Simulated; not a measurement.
# Cs2SnI6 (Fm-3m): the dielectric response by several routes, part 2 of 2

Aim: the electronic dielectric constant of Cs2SnI6 (Fm-3m) by perturbation theory, a sum over states and the RPA step of G0W0.

Linear response on PBE, plane waves, PAW. Known limits of the many-body steps: not at the basis limit; no spin-orbit coupling; coarse k mesh.

So far. Step 2 (Response to a homogeneous field): One over ε∞ averages 0.20, somewhat under the quarter of exact exchange in PBE0. Step 3 (Independent-particle spectrum): The sum gives ε∞ = 5.84 without local fields.

In doubt: the program warns that the response may not be converged on this k-mesh (step 2), which bears on dielectric and field responses.

**3. Independent-particle spectrum (continued)**

Level of this step: independent-particle optics on PBE, plane waves, PAW.

Independent particles, no local fields, Gaussian width 0.2 eV. Loss function, xx=yy=zz against photon energy; read off at these points:

| photon energy (eV) | loss function, xx=yy=zz |
| --- | --- |
| 0.00 | 0 |
| 0.50 | 0.00475 |
| 1.00 | 0.0434 |
| 1.50 | 0.0634 |
| 2.00 | 0.0523 |
| 2.50 | 0.0180 |
| 3.00 | 0.00947 |
| 3.50 | 0.00648 |
| 4.00 | 0.0495 |
| 4.50 | 0.0967 |
| 5.00 | 0.0988 |
| 5.50 | 0.105 |
| 6.00 | 0.102 |
| 6.50 | 0.143 |
| 7.00 | 0.216 |
| 7.50 | 0.257 |
| 8.00 | 0.268 |
| 8.50 | 0.213 |
| 9.00 | 0.252 |
| 9.50 | 0.359 |
| 10.00 | 0.425 |
| 10.50 | 0.556 |
| 11.00 | 0.812 |
| 11.50 | 0.742 |
| 12.00 | 0.598 |
| 12.50 | 0.452 |
| 13.00 | 0.405 |
| 13.50 | 0.454 |
| 14.00 | 0.641 |
| 14.50 | 0.552 |
| 15.00 | 0.829 |
| 15.50 | 0.868 |
| 16.00 | 1.02 |
| 16.50 | 1.49 |
| 17.00 | 1.93 |
| 17.50 | 2.40 |
| 18.00 | 2.86 |
| 18.10 | 3.03 |
| 18.50 | 2.20 |
| 19.00 | 2.09 |
| 19.50 | 1.93 |
| 20.00 | 1.60 |
| 20.50 | 1.44 |
| 21.00 | 1.20 |
| 21.50 | 1.11 |
| 22.00 | 0.945 |
| 22.50 | 0.819 |
| 23.00 | 0.690 |
| 23.50 | 0.489 |
| 24.00 | 0.403 |
| 24.50 | 0.279 |
| 25.00 | 0.255 |

**4. RPA screening from the G0W0 run**

G0W0 replaces the xc potential by the self-energy, built once from these orbitals. Only a window of levels is corrected, while the sums run over the empty bands that the input names.

This step: G0W0 on PBE, plane waves, PAW.

Contents of input.yaml:

```yaml
crystal:
  lattice:
    - [0.0, 5.8138, 5.8138]
    - [5.8138, 0.0, 5.8138]
    - [5.8138, 5.8138, 0.0]
  atoms:
    - { symbol: Cs, position: [0.25, 0.25, 0.25] }
    - { symbol: Cs, position: [0.75, 0.75, 0.75] }
    - { symbol: Sn, position: [0.0, 0.0, 0.0] }
    - { symbol: I, position: [0.75464, 0.24536, 0.24536] }
    - { symbol: I, position: [0.24536, 0.75464, 0.24536] }
    - { symbol: I, position: [0.24536, 0.75464, 0.75464] }
    - { symbol: I, position: [0.75464, 0.24536, 0.75464] }
    - { symbol: I, position: [0.24536, 0.24536, 0.75464] }
    - { symbol: I, position: [0.75464, 0.75464, 0.24536] }
kpoints:
  mp_grid: { grid: [2, 2, 2] }
hamiltonian:
  xc: pbe
scf:
  occupations: { method: fixed }
gw:
  n_empty_bands: 1029
  ecut_chi: 110.0
  qp_bands: [v3, c3]
  qp_kpoints: band_edges
  screening: { model: contour_deformation }
```

The run is started by

```
dft run input.yaml --threads 3 --pin off --max-ram 64512MiB --backend cuda --events-out ev --progress --plain --runs-dir out --devices 1 --max-vram 24GiB  # rebuilt from the run's record
```

Numbers of over 12 decimals in the logs are rounded to 6 here.

Log:

```text
GPUs: using 1 of 1 available (devices: 1).
[...]
GPU FFT provider: cuFFT
GPU libraries: cuBLAS 13.8.2, cuFFT 12.4.0, cuSOLVER 12.3.4
Crystal: 9 atoms, lattice volume = 393.016 Å³
Basis set: ecut = 420 eV, 7727 PW (Γ)
Bands: 81, of which v1, the nominal top of the filled ones, is band 67 counted from 1 (66 counted from 0)
Symmetry: 48 space group operations
[...]
k-points: 3 of 8
[...]
2    66      4.0498   -17.4769     1.7879   -15.1696  0.6566     3.4546     3.5304  root
     2    67      4.6622   -17.7846     2.3323   -14.7907  0.6662     3.8365     4.0007  root ?
     2    68      6.1632   -11.6869    -3.2347   -15.1930  0.6759     6.4472     6.4346  root
     2    69      9.2347    -8.1777    -4.2209   -12.7020  0.6749     9.5554     9.5381  root
     2    70      9.2347    -8.1777    -4.2209   -12.7020  0.6749     9.5554     9.5381  root
[key lines of the parts left out:]
SCF converged after 7 iterations
Free energy (F): -62451.183874 eV
Fermi energy:    4.690646 eV
```

Run time: 10 s. Hardware: 1 × NVIDIA H100 80GB HBM3 (shared by 3 runs) with 3 threads of AMD EPYC 7R13 (Zen 3), shared host; peak memory 2.6 GiB; 17 s of CPU time.

This step gave:

| Property | Result |
| --- | --- |
| bands summed | 1096 |
| RPA ε∞ on this mesh (eigenvalues) | 11.53, 11.53, 11.53 |
| plane waves in the screening matrix | 965 |
| G0W0 gap on the mesh | 0.9551 eV |
| k of the valence top | 0, 0, 0 |
| k of the conduction bottom | 0, 0, 0 |
| starting gap on the mesh | 0.1424 eV |
| least direct G0W0 gap on the computed points | 0.9551 eV |

The gap on the mesh goes from 0.14 eV to 0.96 eV, a correction of +0.81 eV. The program marks an edge row as in doubt. Between the two edge states, bare exchange in place of the xc potential would open the gap by 6.02 eV, and correlation takes back 5.21 eV.

Mean over the mesh in bins of 0.25 1/Å. Static inverse dielectric function, diagonal against length of q+G:

| length of q+G (Å⁻¹) | static inverse dielectric function, diagonal |
| --- | --- |
| 0.50 | 0.325 |
| 0.76 | 0.377 |
| 0.93 | 0.429 |
| 1.24 | 0.510 |
| 1.55 | 0.600 |
| 1.77 | 0.653 |
| 2.01 | 0.709 |
| 2.28 | 0.761 |
| 2.49 | 0.792 |
| 2.74 | 0.824 |
| 3.01 | 0.854 |
| 3.27 | 0.878 |
| 3.54 | 0.901 |
| 3.79 | 0.918 |
| 4.00 | 0.931 |
| 4.26 | 0.944 |
| 4.50 | 0.955 |
| 4.75 | 0.964 |
| 5.01 | 0.972 |
| 5.25 | 0.978 |

**5. The values together**

Times are wall times on 1 × NVIDIA H100 80GB HBM3 (shared by 3 runs) with 3 threads of AMD EPYC 7R13 (Zen 3), shared host, good to a factor of about two.

| method | mesh | ε∞, low | middle | high | mean | time |
| --- | --- | --- | --- | --- | --- | --- |
| perturbation theory (local fields and xc kernel) | 4×4×4 (response on 512 points) | 5.01 | 5.01 | 5.01 | 5.01 | 57 s |
| sum over states (no local fields) | 4×4×4 | 5.84 | 5.84 | 5.84 | 5.84 | 34 s |
| RPA with local fields, on the GW mesh | 2×2×2 | 11.53 | 11.53 | 11.53 | 11.53 | 10 s |

**6. What came out**

* perturbation theory (local fields and xc kernel): 5.01, 5.01, 5.01
* sum over states (no local fields): 5.84, 5.84, 5.84
* RPA with local fields, on the GW mesh: 11.53, 11.53, 11.53

In words: Mean Born effective charge: Cs1 1.38, Sn3 3.67, I4 -1.07 e. The most distinct maxima of the ε₂, xx=yy=zz lie at 1.5, 4.2, 6.3, 8.5 and 13.2 eV, the highest at 6.3 eV. Distinct peaks of the loss function, xx=yy=zz stand at 11.0 and 18.1 eV; the one at 18.1 eV is strongest. The sum without local fields gives 5.84 in the mean against 5.01 by perturbation theory; local fields lower ε∞ and the xc kernel gives part of it back, though the sum also carries the error of its own mesh. The RPA values on the 2×2×2 mesh average 2.30 times those of perturbation theory (means 11.53 and 5.01). Without the xc kernel RPA should lie a little lower; it lies higher here. Perturbation theory sums its response on a denser mesh of its own, so the coarser sum of the GW run is the likely cause. PBE usually puts the gap too low, which tends to raise ε∞. Ions are clamped, so the lattice part of the static constant is not in these numbers.

[Paths, hosts, dates, memory and timing lines, banners, echoed tables and standing remarks are left out of the program output.]

[Logs are printed without paths, hosts, clocks, repeated set-up lines and the standing remarks that a program may print on its own settings, such as how far it seeks lower states.]

[Runs of the session that timed out or met a known fault of the program may be left out.]

[Cells called generated may have been cut or substituted from an entry of the Crystallography Open Database or the Materials Project.]

[Hosts, paths, dates, database ids (printed as entryN), source tags and the programs' standing remarks are cut or masked in the printed files.]
